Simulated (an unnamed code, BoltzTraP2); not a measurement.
# CdCl2: deformation potentials from strained cells

What does a small strain do to the gap and valleys of CdCl2? The cell was relaxed beforehand at this level; its volume lies 1.2 % over that of the starting entry.

Method: DFT PBEsol, scalar-relativistic, plane waves, PAW, in the unnamed code.

### Step 1. Set-up

It takes space group P-4m2 (No. 115, tetragonal). Conventional cell: a = 3.986 Å, b = 3.986 Å, c = 5.658 Å, α = 90.00°, β = 90.00°, γ = 90.00°. Nearest to Cd lie 4 Cl at 2.47 Å. Cl has 2 Cd at 2.47 Å nearest. Farther neighbours and most contacts between anions are not listed.

### Step 2. Tight relaxation

The runs that follow take small differences, which need a base closer to rest than an ordinary relaxation gives.

File input.yaml:

```yaml
crystal:
  lattice:
    - [3.9862648113, 0.0, 0.0]
    - [0.0, 3.9862648113, 0.0]
    - [0.0, 0.0, 5.6575248077]
  atoms:
    - { symbol: Cd, position: [0.5, 0.5, 0.5] }
    - { symbol: Cl, position: [0.0, 0.5, 0.2423533279] }
    - { symbol: Cl, position: [0.5, 0.0, 0.7576466721] }
kpoints:
  mp_grid: { grid: [6, 6, 4] }
hamiltonian:
  xc: pbesol
scf:
  occupations: { method: fixed }
output:
  forces: true
  stress: true
  eigenvalues: true
relax:
  adjacent_minimum: "off"
  f_tol: 0.001
  max_steps: 60
  cell: { stress_tol: 0.01 }
```

Run with:

```sh
> dft run input.yaml --threads 2 --pin off --max-ram 5120MiB --backend cpu --events-out ev --progress --plain --runs-dir out
```

Numbers of over 12 decimals in the logs are rounded to 6 here.

What it wrote:

```text
Engine: dft, aarch64-unknown-linux-gnu
Pseudopotentials: kind: paw
Pseudopotential: Cd, paw, valence charge 20, recommended cutoff 420 eV (normal), Cd.paw
Pseudopotential: Cl, paw, valence charge 7, recommended cutoff 420 eV (normal), Cl.paw
Functional definition: PBEsol
  exchange = pbesol_x
  correlation = pbesol_c
Crystal: 3 atoms, lattice volume = 89.900 Å³
[...]
F+E_penalty+E_count = -10308.68689419 eV   max|allowed force component| = 2.680e-4 eV/Å   (the final SCF, on the basis selected at the relaxed cell)
  cell:  # Å, volume = 89.8998 Å³
    - [3.9862648113, 0.0, 0.0]
    - [0.0, 3.9862648113, 0.0]
    - [0.0, 0.0, 5.6575248077]
  atoms:
    - { symbol: Cd, position: [0.500000, 0.500000, 0.5] }
    - { symbol: Cl, position: [0.0, 0.500000, 0.2423533279] }
    - { symbol: Cl, position: [0.500000, 0.0, 0.757647] }
[key lines of the parts left out:]
SCF converged after 6 iterations
Free energy (F): -10308.686894 eV
Fermi energy:    1.894968 eV
P = ⅓ Tr σ = 0.0011 GPa (0.011 kbar)
```

The job ended after 5.5 s (2 threads of Arm Neoverse V2, shared host; peak memory 0.38 GiB; 11 s of CPU time).

Little changed from the start: no atom moved by 0.005 Å and no cell edge by 0.1 %.

Numbers from this step:

```
free energy                         : -10308.6869 eV
pressure                            : 0.001121 GPa
energy per atom                     : -3436.2290 eV
volume per atom                     : 29.97 Å³
VBM k                               : 0, 0, 0
CBM k                               : 0, 0, 0
gap on the ground-state mesh        : 3.123 eV
direct gap on the ground-state mesh : 3.123 eV
```

### Step 3. Effective masses

The curvature is taken from levels at small steps around each extremum, in 13 directions and at two step lengths.

input.yaml, the sections that differ from step 2:

```yaml
scf:
  occupations: { method: gaussian, width: 0.01 }
  n_extra_bands: 9
output:
  eigenvalues: true
  eigenstates:
    kpoints:
      - [0.0, 0.0, 0.0]
      - [0.00507547, 0.0, 0.0]
      - [0.0, 0.00507547, 0.0]
      - [0.0, 0.0, 0.007203384]
      - [0.003588899, 0.003588899, 0.0]
      - [0.003588899, -0.003588899, 0.0]
      - [0.003588899, 0.0, 0.005093562]
      - [0.003588899, 0.0, -0.005093562]
      [... 98 more points cut here ...]
checkpoint:
  read: start.run
  write: ck
  compress: false
  write_wavefunctions: false
  write_every: 100000
# crystal, kpoints, hamiltonian: as in step 2
# relax: removed
```

What it wrote:

```text
Warning: checkpoint.read: basis.xc_grid differs: saved 2, current 1 (points along each axis for each point of the dense box; where the key is left out runs that use forces, runs that use the stress, dielectric runs by a finite field, finite-displacement phonons, runs of phonons.displacement_patterns under a GGA or a meta-GGA, phonons by method: dfpt, dielectric runs by the response, runs on support functions, runs on [...]
[...]
--- Band table (eV; the first three rows and the last of 30) ---
  k-point 0: bands = [... 13 lower, 0.6827, 1.7909, 1.8950, 1.8950, 5.0178, 7.8684, 10.2531, 11.4923, ... 5 higher]
  k-point 1: bands = [... 13 lower, 0.7700, 1.4412, 1.7926, 1.7926, 5.5732, 7.8904, 10.4904, 11.6144, ... 5 higher]
  k-point 2: bands = [... 13 lower, 0.8785, 1.1017, 1.6692, 1.6692, 6.2140, 7.7666, 10.9974, 11.5659, ... 5 higher]
  k-point 29: bands = [... 13 lower, 0.5192, 0.5192, 0.8181, 1.0718, 8.1380, 9.2112, 9.2112, 11.8669, ... 5 higher]
[key lines of the parts left out:]
SCF converged after 3 iterations
Free energy (F): -10308.686918 eV
Fermi energy:    3.456404 eV
```

It took 10 s on 2 threads; peak memory 0.37 GiB; 21 s of CPU time.

This step gave:

| Property | Result |
| --- | --- |
| gap | 3.123 eV |
| least direct gap at the extrema | 3.123 eV |

Principal masses from central differences at 0.008 and 0.03 1/Å; none where several bands meet, where no mass tensor could be fitted or where the gap at the point is too small for a parabola. Band extrema:

```
      band  point  k1  k2  k3  valleys in the zone  degeneracy  E - E_VBM (eV)  direct gap there (eV)  m1 (m_e)  m2 (m_e)  m3 (m_e)  DOS mass of one valley (m_e)  conductivity mass (m_e)  non-parabolicity (1/eV)
conduction      Γ   0   0   0                    1           1           3.123                  3.123     0.389     0.389      0.43                         0.402                    0.402                        -
   valence      Γ   0   0   0                    1           2               0                  3.123         -         -         -                             -                        -                        -
```

The refined gap is 3.123 eV, within a few meV of the value on the ground-state mesh.

### Step 4. Strained cell: uniform, +0.5 %

Uniform scaling of the cell gives the volume potentials and the stiffness against it.

The cell differs from the one that the last finished run ended in (a 3.986 → 4.006 Å, b 3.986 → 4.006 Å, c 5.658 → 5.686 Å).

File input.yaml:

```yaml
crystal:
  lattice:
    - [4.0061961354, 0.0, 0.0]
    - [0.0, 4.0061961354, 0.0]
    - [0.0, 0.0, 5.6858124317]
  atoms:
    - { symbol: Cd, position: [0.5, 0.5, 0.5] }
    - { symbol: Cl, position: [0.0, 0.5, 0.2423533279] }
    - { symbol: Cl, position: [0.5, 0.0, 0.7576466721] }
kpoints:
  mp_grid: { grid: [6, 6, 4] }
hamiltonian:
  xc: pbesol
scf:
  occupations: { method: gaussian, width: 0.01 }
  n_extra_bands: 7
output:
  forces: true
  stress: true
  eigenvalues: true
  eigenstates: { kpoints: [[0.0, 0.0, 0.0], [0.0, 0.0, 0.0]] }
  write_potential: true
  volumetric_format: npy
relax:
  adjacent_minimum: "off"
  f_tol: 0.002
  max_steps: 30
```

What it wrote:

```text
[...]
k-point 29: bands = [... 13 lower, 0.3910, 0.3910, 0.7151, 0.9249, 7.9808, 9.0685, 9.0685, 11.7391, ... 3 higher]
--- Relaxed structure (3 steps of the walk, 3 accepted, 0 SCFs on fresh bases) ---
  F+E_penalty+E_count = -10308.68639220 eV   max|allowed force component| = 3.679e-5 eV/Å
  atoms:
    - { symbol: Cd, position: [0.500000, 0.500000, 0.5] }
    - { symbol: Cl, position: [-1.2197803746299193e-19, 0.500000, 0.245450] }
    - { symbol: Cl, position: [0.500000, 0, 0.754550] }
[key lines of the parts left out:]
SCF converged after 4 iterations
Free energy (F): -10308.686392 eV
Fermi energy:    3.307046 eV
P = ⅓ Tr σ = -0.1195 GPa (-1.195 kbar)
```

Wall time 8.2 s (2 threads); peak memory 0.39 GiB.

The steps of the relaxation:

```
step  energy less that of the first step (eV)  largest force component (eV/Å)
   1                                   0.0000                          0.1020
   2                                  -0.0018                          0.0082
   3                                  -0.0018                          0.0000
```

The run keeps the 8 symmetry operations that it works with, so distortions that break them were not tested.

The atoms that moved most (Å):

```
atom     dx     dy      dz  length
 Cl2  0.000  0.000   0.018   0.018
 Cl3  0.000  0.000  -0.018   0.018
```

Final coordinates:

```cif
data_structure
_symmetry_space_group_name_H-M 'P 1'
_symmetry_Int_Tables_number 1
_cell_length_a 4.0062
_cell_length_b 4.0062
_cell_length_c 5.6858
_cell_angle_alpha 90.000
_cell_angle_beta 90.000
_cell_angle_gamma 90.000
_cell_volume 91.26
loop_
_atom_site_label
_atom_site_type_symbol
_atom_site_fract_x
_atom_site_fract_y
_atom_site_fract_z
_atom_site_occupancy
Cd1 Cd 0.50000 0.50000 0.50000 1
Cl2 Cl 0.00000 0.50000 0.24545 1
Cl3 Cl 0.50000 0.00000 0.75455 1
```

From the run's Fermi level; bands 1 to 17 are filled. Levels at the listed points:

```
k1  k2  k3  band 15 (eV)  band 16 (eV)  band 17 (eV)  band 18 (eV)  band 19 (eV)  band 20 (eV)
 0   0   0        -1.656        -1.571        -1.571         1.571         4.402         6.777
 0   0   0        -1.656        -1.571        -1.571         1.571         4.402         6.777
```

The pressure is -0.12 GPa.

First to last step the energy falls by 0.002 eV; the largest move, 0.018 Å, is that of Cl2 and 1 other atom alike.

### Step 5. Strained cell: uniform, -0.5 %

The opposite sign, so that central differences cancel the even orders.

The cell differs from the one that the last finished run ended in (a 4.006 → 3.966 Å, b 4.006 → 3.966 Å, c 5.686 → 5.629 Å).

Changes to input.yaml since step 4:

```diff
@@ -2,5 +2,5 @@
   lattice:
-    - [4.0061961354, 0.0, 0.0]
-    - [0.0, 4.0061961354, 0.0]
-    - [0.0, 0.0, 5.6858124317]
+    - [3.9663334872, 0.0, 0.0]
+    - [0.0, 3.9663334872, 0.0]
+    - [0.0, 0.0, 5.6292371837]
   atoms:
```

What it wrote:

```text
[...]
Crystal: 3 atoms, lattice volume = 88.558 Å³
Basis set: ecut = 420 eV, 1731 PW (Γ), exchange–correlation on 54×54×80 points (8 copies of the dense FFT grid, shifted against one another)
Bands: 24, of which v1, the nominal top of the filled ones, is band 17 counted from 1 (16 counted from 0)
Symmetry: 8 space group operations
[...]
k-point 29: bands = [... 13 lower, 0.6499, 0.6499, 0.9225, 1.2223, 8.3008, 9.3581, 9.3581, 11.9990, ... 3 higher]
--- Relaxed structure (4 steps of the walk, 4 accepted, 0 SCFs on fresh bases) ---
  F+E_penalty+E_count = -10308.68632793 eV   max|allowed force component| = 3.450e-5 eV/Å
  atoms:
    - { symbol: Cd, position: [0.500000, 0.500000, 0.5] }
    - { symbol: Cl, position: [1.2077710236234777e-19, 0.500000, 0.239287] }
    - { symbol: Cl, position: [0.500000, 0, 0.760713] }
[key lines of the parts left out:]
SCF converged after 4 iterations
Free energy (F): -10308.686328 eV
Fermi energy:    3.609301 eV
P = ⅓ Tr σ = 0.1370 GPa (1.370 kbar)
```

The job ended after 11 s (2 threads; peak memory 0.39 GiB).

Step by step:

```
step  energy less that of the first step (eV)  largest force component (eV/Å)
   1                                   0.0000                          0.1068
   2                                  -0.0018                          0.0038
   3                                  -0.0018                          0.0038
   4                                  -0.0018                          0.0000
```

The run keeps the 8 symmetry operations that it works with, so distortions that break them were not tested.

The atoms that moved most (Å):

```
atom     dx     dy      dz  length
 Cl3  0.000  0.000   0.017   0.017
 Cl2  0.000  0.000  -0.017   0.017
```

Final coordinates:

```cif
data_structure
_symmetry_space_group_name_H-M 'P 1'
_symmetry_Int_Tables_number 1
_cell_length_a 3.9663
_cell_length_b 3.9663
_cell_length_c 5.6292
_cell_angle_alpha 90.000
_cell_angle_beta 90.000
_cell_angle_gamma 90.000
_cell_volume 88.56
loop_
_atom_site_label
_atom_site_type_symbol
_atom_site_fract_x
_atom_site_fract_y
_atom_site_fract_z
_atom_site_occupancy
Cd1 Cd 0.50000 0.50000 0.50000 1
Cl2 Cl 0.00000 0.50000 0.23929 1
Cl3 Cl 0.50000 0.00000 0.76071 1
```

From the run's Fermi level; bands 1 to 17 are filled. Levels at the listed points:

```
k1  k2  k3  band 15 (eV)  band 16 (eV)  band 17 (eV)  band 18 (eV)  band 19 (eV)  band 20 (eV)
 0   0   0        -1.676        -1.552        -1.552         1.552         4.423         6.814
 0   0   0        -1.676        -1.552        -1.552         1.552         4.423         6.814
```

The pressure is 0.14 GPa.

From the first step to the last the energy fell by 0.002 eV, and the largest move was 0.017 Å (Cl3 and 1 other atom alike).

### Step 6. Strained cell: along x, +0.5 %

A stretch along x gives the potentials and stresses for that axis.

The cell differs from the one that the last finished run ended in (a 3.966 → 4.006 Å, b 3.966 → 3.986 Å, c 5.629 → 5.658 Å).

Changes to input.yaml since step 5:

```diff
@@ -2,5 +2,5 @@
   lattice:
-    - [3.9663334872, 0.0, 0.0]
-    - [0.0, 3.9663334872, 0.0]
-    - [0.0, 0.0, 5.6292371837]
+    - [4.0061961354, 0.0, 0.0]
+    - [0.0, 3.9862648113, 0.0]
+    - [0.0, 0.0, 5.6575248077]
   atoms:
```

What it wrote:

```text
[...]
Crystal: 3 atoms, lattice volume = 90.349 Å³
Basis set: ecut = 420 eV, 1779 PW (Γ), exchange–correlation on 54×54×80 points (8 copies of the dense FFT grid, shifted against one another)
Bands: 24, of which v1, the nominal top of the filled ones, is band 17 counted from 1 (16 counted from 0)
Symmetry: 4 space group operations
[...]
k-point 47: bands = [... 13 lower, 0.4714, 0.4803, 0.7851, 1.0255, 8.0860, 9.1515, 9.1916, 11.8285, ... 3 higher]
--- Relaxed structure (3 steps of the walk, 3 accepted, 0 SCFs on fresh bases) ---
  F+E_penalty+E_count = -10308.68668930 eV   max|allowed force component| = 1.436e-3 eV/Å
  atoms:
    - { symbol: Cd, position: [0.500000, 0.500000, 0.499329] }
    - { symbol: Cl, position: [0.0, 0.500000, 0.243643] }
    - { symbol: Cl, position: [0.500000, 0.0, 0.757029] }
[key lines of the parts left out:]
SCF converged after 5 iterations
Free energy (F): -10308.686689 eV
Fermi energy:    3.406900 eV
P = ⅓ Tr σ = -0.0506 GPa (-0.506 kbar)
```

It took 13 s on 2 threads; peak memory 0.42 GiB; 26 s of CPU time.

Step by step:

```
step  energy less that of the first step (eV)  largest force component (eV/Å)
   1                                   0.0000                          0.0550
   2                                  -0.0003                          0.0116
   3                                  -0.0003                          0.0014
```

The run keeps the 4 symmetry operations that it works with, so distortions that break them were not tested.

The relaxed structure:

```
Cd Cl
1.0
     4.00620    0.00000    0.00000
     0.00000    3.98626    0.00000
     0.00000    0.00000    5.65752
Cd Cl
1 2
Direct
  0.50000 0.50000 0.49933
  0.00000 0.50000 0.24364
  0.50000 0.00000 0.75703
```

From the run's Fermi level; bands 1 to 17 are filled. Levels at the listed points:

```
k1  k2  k3  band 15 (eV)  band 16 (eV)  band 17 (eV)  band 18 (eV)  band 19 (eV)  band 20 (eV)
 0   0   0         -1.66        -1.571        -1.561         1.561         4.405         6.782
 0   0   0         -1.66        -1.571        -1.561         1.561         4.405         6.782
```

First to last step the energy falls by 0.000 eV; the largest move, 0.007 Å, is that of Cl2.

### Step 7. Strained cell: along x, -0.5 %

The same strain reversed: the difference of the two runs gives the linear term.

The cell differs from the one that the last finished run ended in (a 4.006 → 3.966 Å).

Changes to input.yaml since step 6:

```diff
@@ -2,3 +2,3 @@
   lattice:
-    - [4.0061961354, 0.0, 0.0]
+    - [3.9663334872, 0.0, 0.0]
     - [0.0, 3.9862648113, 0.0]
```

What it wrote:

```text
[...]
Crystal: 3 atoms, lattice volume = 89.450 Å³
Basis set: ecut = 420 eV, 1755 PW (Γ), exchange–correlation on 54×54×80 points (8 copies of the dense FFT grid, shifted against one another)
Bands: 24, of which v1, the nominal top of the filled ones, is band 17 counted from 1 (16 counted from 0)
Symmetry: 4 space group operations
[...]
k-point 47: bands = [... 13 lower, 0.5591, 0.5673, 0.8510, 1.1188, 8.1910, 9.2307, 9.2718, 11.9060, ... 3 higher]
--- Relaxed structure (3 steps of the walk, 3 accepted, 0 SCFs on fresh bases) ---
  F+E_penalty+E_count = -10308.68667371 eV   max|allowed force component| = 1.243e-3 eV/Å
  atoms:
    - { symbol: Cd, position: [0.5, 0.500000, 0.500673] }
    - { symbol: Cl, position: [0.0, 0.500000, 0.241088] }
    - { symbol: Cl, position: [0.5, 0, 0.758239] }
[key lines of the parts left out:]
SCF converged after 5 iterations
Free energy (F): -10308.686674 eV
Fermi energy:    3.511075 eV
P = ⅓ Tr σ = 0.0563 GPa (0.563 kbar)
```

Wall time 13 s (2 threads); peak memory 0.42 GiB.

Relaxation path:

```
step  energy less that of the first step (eV)  largest force component (eV/Å)
   1                                   0.0000                          0.0568
   2                                  -0.0003                          0.0132
   3                                  -0.0003                          0.0012
```

Forces are held to the 4 operations that the run works with; a distortion that breaks them can't arise in this run.

Final coordinates:

```
Cd Cl
1.0
     3.96633    0.00000    0.00000
     0.00000    3.98626    0.00000
     0.00000    0.00000    5.65752
Cd Cl
1 2
Direct
  0.50000 0.50000 0.50067
  0.00000 0.50000 0.24109
  0.50000 0.00000 0.75824
```

From the run's Fermi level; bands 1 to 17 are filled. Levels at the listed points:

```
k1  k2  k3  band 15 (eV)  band 16 (eV)  band 17 (eV)  band 18 (eV)  band 19 (eV)  band 20 (eV)
 0   0   0        -1.676        -1.567        -1.557         1.557         4.415         6.806
 0   0   0        -1.676        -1.567        -1.557         1.557         4.415         6.806
```

### Step 8. Strained cell: along z, +0.5 %

A stretch along z gives the potentials and stresses for that axis.

The cell differs from the one that the last finished run ended in (a 3.966 → 3.986 Å, c 5.658 → 5.686 Å).

Changes to input.yaml since step 7:

```diff
@@ -2,5 +2,5 @@
   lattice:
-    - [3.9663334872, 0.0, 0.0]
+    - [3.9862648113, 0.0, 0.0]
     - [0.0, 3.9862648113, 0.0]
-    - [0.0, 0.0, 5.6575248077]
+    - [0.0, 0.0, 5.6858124317]
   atoms:
```

What it wrote:

```text
[...]
Crystal: 3 atoms, lattice volume = 90.349 Å³
Basis set: ecut = 420 eV, 1771 PW (Γ), exchange–correlation on 54×54×80 points (8 copies of the dense FFT grid, shifted against one another)
Bands: 24, of which v1, the nominal top of the filled ones, is band 17 counted from 1 (16 counted from 0)
Symmetry: 8 space group operations
[...]
k-point 29: bands = [... 13 lower, 0.4771, 0.4771, 0.7804, 1.0165, 8.0844, 9.1469, 9.1469, 11.8152, ... 3 higher]
--- Relaxed structure (3 steps of the walk, 3 accepted, 0 SCFs on fresh bases) ---
  F+E_penalty+E_count = -10308.68687810 eV   max|allowed force component| = 1.919e-6 eV/Å
  atoms:
    - { symbol: Cd, position: [0.500000, 0.500000, 0.500000] }
    - { symbol: Cl, position: [0, 0.500000, 0.243585] }
    - { symbol: Cl, position: [0.500000, 0.0, 0.756415] }
[key lines of the parts left out:]
SCF converged after 3 iterations
Free energy (F): -10308.686878 eV
Fermi energy:    3.409924 eV
P = ⅓ Tr σ = -0.0140 GPa (-0.140 kbar)
```

Elapsed: 8.4 s, on 2 threads; peak memory 0.39 GiB.

From the run's Fermi level; bands 1 to 17 are filled. Levels at the listed points:

```
k1  k2  k3  band 15 (eV)  band 16 (eV)  band 17 (eV)  band 18 (eV)  band 19 (eV)  band 20 (eV)
 0   0   0        -1.671        -1.567        -1.567         1.567          4.41         6.801
 0   0   0        -1.671        -1.567        -1.567         1.567          4.41         6.801
```

(Continued in part 2 of 2.)

[Launcher and loader lines and one remark on files are left out of these logs.]

[Logs are printed without paths, hosts, clocks, repeated set-up lines and the standing remarks that a program may print on its own settings, such as how far it seeks lower states.]

[Hosts, paths, dates, database ids (printed as entryN), source tags and the programs' standing remarks are cut or masked in the printed files.]
